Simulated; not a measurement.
# The (110) face of fcc Sr (8-atom slab): surface electronic structure

Wanted: the bands by layer, the work function or ionisation potential, and valence spectra of the (110) face of fcc Sr (8-atom slab).

Calculated with an electronic-structure code; DFT, PBEsol, plane-wave PAW, default files, scalar-relativistic.

## 1. Starting point

The cell holds 8 atoms: 8 Sr. Cell: a = 6.085 Å, b = 4.303 Å, c = 28.059 Å, α = 90.0°, β = 90.0°, γ = 90.0°. It derives from Sr. How the cell was made: stoichiometric; both faces alike. Regions: L1, 1 atom (1 Sr); L2, 1 atom (1 Sr); L3, 1 atom (1 Sr); mid, 2 atoms (2 Sr); rest, 3 atoms (3 Sr). Vacuum lies along c.

## 2. Relaxation

The cut or typed positions aren't at rest, and spectra shift with geometry, so the relaxation comes first. 2 atoms are held to stand for the bulk.

The input, input.yaml:

```yaml
crystal:
  lattice:
    - [6.0847, 0.0, 0.0]
    - [0.0, 4.3025326315, 0.0]
    - [0.0, 0.0, 28.0588642102]
  atoms:
    - { symbol: Sr, position: [1.0, 0.0, 0.768344151] }
    - { symbol: Sr, position: [0.5, 0.5, 0.691674394] }
    - { symbol: Sr, position: [1.0, 0.0, 0.615004636] }
    - { symbol: Sr, position: [0.5, 0.5, 0.538334879] }
    - { symbol: Sr, position: [1.0, 0.0, 0.461665121] }
    - { symbol: Sr, position: [0.5, 0.5, 0.384995364] }
    - { symbol: Sr, position: [1.0, 0.0, 0.308325606] }
    - { symbol: Sr, position: [0.5, 0.5, 0.231655849] }
kpoints:
  mp_grid: { grid: [6, 8, 1] }
scf:
  occupations: { method: fermi_dirac, width: 0.05 }
  n_extra_bands: 8
hamiltonian:
  xc: pbesol
  pseudopotentials: { kind: paw }
output:
  forces: true
  write_potential: true
  volumetric_format: []
relax:
  f_tol: 0.03
  max_steps: 45
  constraints: [{ sites: [3, 4] }]
```

Run with:

```console
dft run input.yaml --threads 4 --pin off --max-ram 10240MiB --backend cpu --events-out ev --progress --plain --runs-dir out
```

Numbers of over 12 decimals in the logs are rounded to 6 here.

What it wrote:

```text
scf.n_extra_bands = 8 over 40 filled bands (N_el = 80.0): the run solves 48 bands
Engine: dft, x86_64-unknown-linux-gnu
Pseudopotentials: kind: paw
Pseudopotential: Sr, paw, valence charge 10, recommended cutoff 420 eV (normal), Sr.paw
Functional definition: PBEsol
  exchange = pbesol_x
  correlation = pbesol_c
Crystal: 8 atoms, lattice volume = 734.570 Å³
Basis set: ecut = 420 eV, 14395 PW (Γ), exchange–correlation on 90×60×384 points (8 copies of the dense FFT grid, shifted against one another)
Bands: 48, of which v1, the nominal top of the filled ones, is band 40 counted from 1 (39 counted from 0)
Symmetry: 8 space group operations
Space group: Pmmn (ITA 59), of the structure as read, at distance tolerance 9.0e-5 Å
k-points: 20 of 48
Non-local potential: Sr, projectors of the file, l = 0: 3, l = 1: 2, l = 2: 2
PAW form: soft (Blöchl's): semilocal exchange-correlation on the pseudo side does not see the compensation charge
PAW frozen core: Sr, regenerated for the run's functional, and the local potential with it (the file was generated under x = pbe(κ = 0.804, μ = 0.219515), c = pbe(β = 0.066725))
PAW one-centre angular grid: Sr, 110 points (default); XC on 64 Gauss nodes
Initial density: superposition of atomic densities (neutral atoms: chi_scale 0, normalization atom), corrected by the library's trained network
Initial wavefunctions: pseudopotential atomic-orbital guess
Functional: x = pbesol(κ = 0.804, μ = 0.123457), c = pbesol(β = 0.046)
SCF iter   1: F=—  HF=-27936.305521 eV  |F-HF|=—  |Δ(HF+E_count)|=         —  Δρ=2.79e-3  dr2=4.13e0  ethr=1.77e-3  ⟨swp⟩=16.9  Hψ=5999  notcnv=0
preconditioner: auto → LDOS  [metal: Δε(μ)=0.021 eV  Ē_g=1.683 eV  σ=0.050 eV  W_gap=0.10  n_scr=88 (ndim 8)  ℏωp=5.5 eV  f_vac=0.319  D(μ)=12.46/eV (n_scr^D=58)  β→1.0]
SCF iter   2: F=—  HF=-27936.188576 eV  |F-HF|=—  |Δ(HF+E_count)|=   1.17e-1  Δρ=8.33e-4  dr2=6.76e-2  ethr=1.77e-3  ⟨swp⟩=2.8  Hψ=1199  notcnv=0  defer=1
SCF iter   3: F=—  HF=-27936.189279 eV  |F-HF|=—  |Δ(HF+E_count)|=   7.04e-4  Δρ=4.59e-4  dr2=1.33e-2  ethr=8.45e-5  ⟨swp⟩=4.0  Hψ=1521  notcnv=0  defer=1
SCF iter   4: F=—  HF=-27936.189395 eV  |F-HF|=—  |Δ(HF+E_count)|=   1.16e-4  Δρ=1.80e-4  dr2=6.52e-4  ethr=1.66e-5  ⟨swp⟩=2.5  Hψ=1465  notcnv=0
SCF iter   5: F=—  HF=-27936.189436 eV  |F-HF|=—  |Δ(HF+E_count)|=   4.06e-5  Δρ=5.18e-5  dr2=8.25e-5  ethr=8.15e-7  ⟨swp⟩=2.5  Hψ=1562  notcnv=0
SCF iter   6: F=-27936.189455 eV  HF=-27936.189458 eV  |F-HF|=3.14e-6  |Δ(HF+E_count)|=   2.25e-5  Δρ=2.46e-5  dr2=8.44e-6  ethr=2.81e-8  ⟨swp⟩=18.6  Hψ=12051  notcnv=0
SCF 1 converged in 6 iterations: F = -27936.189455 eV  dr2 = 8.44e-6
  greatest PAW one-centre occupation: 0.988 electrons in one spin orbital (limit 2), on the Sr atom at site 7 (counted from 0), in its partial waves of l = 0
relax step   1: F+E_penalty+E_count = -27936.18945495 eV  Δ(F+E_penalty+E_count) = +0.000e0 eV  max|allowed force component| = 1.586e-1 eV/Å  Δτ_max = 0.0000 Å  (6 SCF iters, dr2 threshold 2.25e-5 eV, accepted)
Initial density: handed on by an earlier stage of this run
Initial wavefunctions: those handed on with the density
iter 1 solved again at ethr=2.87e-4 eV; its pass at ethr=3.10e-3 eV (dr2=2.30e-1 eV) is discarded
SCF iter   1: F=—  HF=-27936.231653 eV  |F-HF|=—  |Δ(HF+E_count)|=         —  Δρ=1.08e-3  dr2=2.00e-1  ethr=2.87e-4  ⟨swp⟩=1.6  Hψ=3737  notcnv=0
preconditioner: auto → LDOS  [metal: Δε(μ)=0.010 eV  Ē_g=1.723 eV  σ=0.050 eV  W_gap=0.05  n_scr=88 (ndim 8)  ℏωp=5.5 eV  f_vac=0.327  D(μ)=12.05/eV (n_scr^D=58)  β→1.0]
SCF iter   2: F=—  HF=-27936.224395 eV  |F-HF|=—  |Δ(HF+E_count)|=   7.26e-3  Δρ=3.13e-4  dr2=1.81e-3  ethr=2.50e-4  ⟨swp⟩=2.0  Hψ=1026  notcnv=0
SCF iter   3: F=—  HF=-27936.224899 eV  |F-HF|=—  |Δ(HF+E_count)|=   5.04e-4  Δρ=1.40e-4  dr2=6.20e-4  ethr=2.26e-6  ⟨swp⟩=2.9  Hψ=1730  notcnv=0
SCF iter   4: F=—  HF=-27936.225030 eV  |F-HF|=—  |Δ(HF+E_count)|=   1.31e-4  Δρ=8.22e-5  dr2=1.15e-4  ethr=7.74e-7  ⟨swp⟩=2.5  Hψ=1583  notcnv=0
SCF iter   5: F=—  HF=-27936.225014 eV  |F-HF|=—  |Δ(HF+E_count)|=   1.60e-5  Δρ=1.69e-5  dr2=6.06e-6  ethr=1.44e-7  ⟨swp⟩=2.0  Hψ=1644  notcnv=0
SCF iter   6: F=-27936.225015 eV  HF=-27936.225015 eV  |F-HF|=6.83e-8  |Δ(HF+E_count)|=   7.74e-7  Δρ=4.98e-6  dr2=5.32e-7  ethr=1.97e-9  ⟨swp⟩=15.0  Hψ=9539  notcnv=0
SCF 2 converged in 6 iterations: F = -27936.225015 eV  dr2 = 5.32e-7
  Residual-converged pass: ⟨swp⟩=1.1  Hψ=1041  notcnv=0  max |occ|·‖R‖ = 7.1e-9 eV (tolerance 1.0e-8 eV)  dr2=5.32e-7  dr2_onsite=8.23e-9  max |Δocc| = 2.5e-10
relax step   2: F+E_penalty+E_count = -27936.22501533 eV  Δ(F+E_penalty+E_count) = -3.556e-2 eV  max|allowed force component| = 1.107e-1 eV/Å  Δτ_max = 0.1262 Å  (6 SCF iters, dr2 threshold 1.57e-6 eV, accepted)
iter 1 solved again at ethr=3.51e-4 eV; its pass at ethr=3.10e-3 eV (dr2=2.81e-1 eV) is discarded
SCF iter   1: F=—  HF=-27936.260113 eV  |F-HF|=—  |Δ(HF+E_count)|=         —  Δρ=1.56e-3  dr2=2.49e-1  ethr=3.51e-4  ⟨swp⟩=1.1  Hψ=3847  notcnv=0
preconditioner: auto → LDOS  [metal: Δε(μ)=0.020 eV  Ē_g=1.730 eV  σ=0.050 eV  W_gap=0.10  n_scr=88 (ndim 8)  ℏωp=5.5 eV  f_vac=0.342  D(μ)=11.38/eV (n_scr^D=50)  β→1.0]
SCF iter   2: F=—  HF=-27936.245893 eV  |F-HF|=—  |Δ(HF+E_count)|=   1.42e-2  Δρ=4.46e-4  dr2=6.23e-3  ethr=3.11e-4  ⟨swp⟩=3.0  Hψ=1232  notcnv=0  defer=1
SCF iter   3: F=—  HF=-27936.246511 eV  |F-HF|=—  |Δ(HF+E_count)|=   6.18e-4  Δρ=1.88e-4  dr2=1.12e-3  ethr=7.79e-6  ⟨swp⟩=2.1  Hψ=1647  notcnv=0
SCF iter   4: F=—  HF=-27936.246620 eV  |F-HF|=—  |Δ(HF+E_count)|=   1.09e-4  Δρ=1.11e-4  dr2=1.99e-4  ethr=1.40e-6  ⟨swp⟩=2.9  Hψ=1741  notcnv=0
SCF iter   5: F=—  HF=-27936.246594 eV  |F-HF|=—  |Δ(HF+E_count)|=   2.57e-5  Δρ=2.45e-5  dr2=9.23e-6  ethr=2.48e-7  ⟨swp⟩=2.0  Hψ=1629  notcnv=0
SCF iter   6: F=—  HF=-27936.246708 eV  |F-HF|=—  |Δ(HF+E_count)|=   1.14e-4  Δρ=6.23e-6  dr2=7.17e-7  ethr=1.15e-8  ⟨swp⟩=2.8  Hψ=1756  notcnv=0
SCF iter   7: F=—  HF=-27936.246708 eV  |F-HF|=—  |Δ(HF+E_count)|=   3.34e-7  Δρ=3.54e-6  dr2=1.72e-7  ethr=1.25e-10  ⟨swp⟩=13.7  Hψ=8627  notcnv=0
SCF iter   8: F=-27936.246708 eV  HF=-27936.246708 eV  |F-HF|=2.75e-9  |Δ(HF+E_count)|=   1.64e-8  Δρ=7.92e-7  dr2=8.22e-9  ethr=1.25e-10  ⟨swp⟩=12.7  Hψ=7727  notcnv=0
SCF 3 converged in 8 iterations: F = -27936.246708 eV  dr2 = 8.22e-9
relax step   3: F+E_penalty+E_count = -27936.24670845 eV  Δ(F+E_penalty+E_count) = -2.169e-2 eV  max|allowed force component| = 3.469e-2 eV/Å  Δτ_max = 0.1916 Å  (8 SCF iters, accepted)
SCF iter   1: F=—  HF=-27936.248001 eV  |F-HF|=—  |Δ(HF+E_count)|=         —  Δρ=2.84e-4  dr2=2.16e-2  ethr=5.84e-5  ⟨swp⟩=3.9  Hψ=1906  notcnv=0
preconditioner: auto → LDOS  [metal: Δε(μ)=0.015 eV  Ē_g=1.721 eV  σ=0.050 eV  W_gap=0.07  n_scr=88 (ndim 8)  ℏωp=5.5 eV  f_vac=0.339  D(μ)=11.62/eV (n_scr^D=50)  β→1.0]
SCF iter   2: F=—  HF=-27936.247243 eV  |F-HF|=—  |Δ(HF+E_count)|=   7.58e-4  Δρ=7.43e-5  dr2=1.16e-4  ethr=2.70e-5  ⟨swp⟩=1.0  Hψ=1120  notcnv=0
SCF iter   3: F=—  HF=-27936.247265 eV  |F-HF|=—  |Δ(HF+E_count)|=   2.24e-5  Δρ=3.59e-5  dr2=5.75e-5  ethr=1.45e-7  ⟨swp⟩=2.9  Hψ=1586  notcnv=0
SCF iter   4: F=—  HF=-27936.247363 eV  |F-HF|=—  |Δ(HF+E_count)|=   9.80e-5  Δρ=1.86e-5  dr2=5.54e-6  ethr=7.18e-8  ⟨swp⟩=2.2  Hψ=1308  notcnv=0
SCF iter   5: F=—  HF=-27936.247362 eV  |F-HF|=—  |Δ(HF+E_count)|=   1.03e-6  Δρ=2.90e-6  dr2=1.07e-7  ethr=6.93e-9  ⟨swp⟩=2.0  Hψ=1499  notcnv=0
SCF iter   6: F=-27936.247362 eV  HF=-27936.247362 eV  |F-HF|=9.65e-9  |Δ(HF+E_count)|=   5.27e-8  Δρ=1.07e-6  dr2=1.27e-8  ethr=1.25e-10  ⟨swp⟩=12.9  Hψ=8084  notcnv=0
SCF 4 converged in 6 iterations: F = -27936.247362 eV  dr2 = 1.27e-8
relax step   4: F+E_penalty+E_count = -27936.24736217 eV  Δ(F+E_penalty+E_count) = -6.537e-4 eV  max|allowed force component| = 8.977e-3 eV/Å  Δτ_max = 0.0284 Å  (6 SCF iters, accepted)
NSCF: frozen V_eff on 20 k-points
the band table was solved once a step of the walk had ended and its energy, with any forces and stress, was formed, with the checks that follow a solve (4784 applications of the Hamiltonian). They found nothing against the state; the energy, forces and stress were not computed again (output.eigenvalues in the input reference)
WARN: The output density's exchange-correlation potential varies sharply where the density is thin. Do not read a vacuum level from v_tot or v_xc, or from such a field of the output density. On a cell that repeats whose density bears no net charge and no dipole along the vacuum's axis use v_es (v_loc + v_h of the components); under efield.dipole_correction with no amplitude use v_es + v_field, which holds any externa [...]
SCF converged after 6 iterations
Free energy (F): -27936.247362 eV
Harris-Foulkes:  -27936.247362 eV  (|F-HF|=9.65e-9)
Internal energy: -27936.152323 eV  (E = F + TS)
E sigma→0 (E₀):  -27936.199843 eV
Entropy (-TS):   -0.095039 eV (-11.880 meV/atom)
Fermi energy:    2.030537 eV
--- Per-component energies (eV) ---
  E_band       = -1338.791247
  E_kinetic    = 1927.648398
  E_local      = -23819.501055  (includes V_loc(G=0)·N_el)
  E_nonlocal   = 1635.143248
  E_hartree    = 10258.369205
  E_xc         = -1352.881873
  E_vxc        = -1264.951868  (∫ρ·V_xc dr)
  E_paw        = -21156.663129  (= ΣΔE_a)
  E_vpaw       = -333.871969  (= ΣTr[D̂ρ^β])
  E_aug_tail   = -0.000011  (compensation charges beyond the density's cutoff)
  E_ewald      = 4570.658114
  E_core_change = 1.074779  (= ΣΔE_core)
  E_smearing   = -0.095039  (= −TS)
  E_closure    = 0.000000  (closes the sum)
  Σ components = -27936.247362   (vs F -27936.247362, Δ=0.00e0)
--- Forces (eV/Å), atoms counted from 1 ---
  atom   1  Sr     0.00000000     0.00000000    -0.00286404
  atom   2  Sr     0.00000000     0.00000000     0.00074251
  atom   3  Sr     0.00000000     0.00000000     0.00897680
  atom   4  Sr     0.00000000     0.00000000    -0.08543451
  atom   5  Sr     0.00000000     0.00000000     0.08543451
  atom   6  Sr     0.00000000     0.00000000    -0.00897680
  atom   7  Sr     0.00000000     0.00000000    -0.00074251
  atom   8  Sr     0.00000000     0.00000000     0.00286404
  max |Σ_I F_I| component: 1.21e-17 eV/Å
--- Band table (eV; the first three rows and the last of 20) ---
  k-point 0: bands = [... 36 lower, 0.9775, 1.4571, 1.7204, 1.7758, 2.2362, 2.2432, 2.4126, 2.7261, ... 4 higher]
  k-point 1: bands = [... 36 lower, 1.0989, 1.6006, 1.8196, 1.8860, 2.3054, 2.3256, 2.4522, 2.6634, ... 4 higher]
  k-point 2: bands = [... 36 lower, 1.3781, 1.9414, 1.9561, 2.0586, 2.3108, 2.4964, 2.5247, 2.5262, ... 4 higher]
  k-point 19: bands = [... 36 lower, 1.9563, 1.9563, 1.9703, 1.9703, 2.0295, 2.0295, 2.0389, 2.0389, ... 4 higher]
--- Relaxed structure (4 steps of the walk, 4 accepted, 0 SCFs on fresh bases) ---
  F+E_penalty+E_count = -27936.24736217 eV   max|allowed force component| = 8.977e-3 eV/Å
  atoms:
    - { symbol: Sr, position: [1.0, 0, 0.756856] }
    - { symbol: Sr, position: [0.5, 0.5, 0.684760] }
    - { symbol: Sr, position: [1.0, 0.0, 0.611631] }
    - { symbol: Sr, position: [0.5, 0.5, 0.538334879] }
    - { symbol: Sr, position: [1.0, 0.0, 0.461665] }
    - { symbol: Sr, position: [0.5, 0.5, 0.388369] }
    - { symbol: Sr, position: [1.0, 0, 0.315240] }
    - { symbol: Sr, position: [0.5, 0.5, 0.243144] }
```

It took 34 s on 4 threads of Intel Xeon Platinum 8488C (Sapphire Rapids), shared host; peak memory 1.5 GiB; 2.2 min of CPU time.

Relaxation path:

```csv
step,energy less that of the first step (eV),largest force component (eV/Å)
1,0.0000,0.1586
2,-0.0356,0.1107
3,-0.0573,0.0347
4,-0.0579,0.0090
```

The run keeps the 8 symmetry operations that it works with, so distortions that break them were not tested.

The atoms that moved most (Å):

```csv
atom,dx,dy,dz,length
Sr8,0.000,0.000,0.322,0.322
Sr1,0.000,0.000,-0.322,0.322
Sr7,0.000,0.000,0.194,0.194
Sr2,0.000,0.000,-0.194,0.194
Sr6,0.000,0.000,0.095,0.095
Sr3,0.000,0.000,-0.095,0.095
```

This step gave:

```yaml
free_energy: -27936.2474 eV
energy_at_zero_smearing: -27936.1998 eV
smearing_term_ts: 0.09504 eV
fermi_energy: 2.031 eV
symmetry_operations: 8
work_function_upper_face: 2.591 eV
work_function_lower_face: 2.591 eV
```

The relaxation ends 7.2 meV an atom lower, with a largest force component of 0.0090 eV/Å on the free atoms.

(Continued in part 2 of 3.)

[Logs are printed without paths, hosts, clocks, repeated set-up lines and the standing remarks that a program may print on its own settings, such as how far it seeks lower states.]

[Hosts, paths, dates, database ids (printed as entryN), source tags and the programs' standing remarks are cut or masked in the printed files.]

[Maps of the electrostatic potential energy from the program leave out the sawtooth potential of an applied field or a dipole correction, so their vacuum need not be flat; work functions include it.]
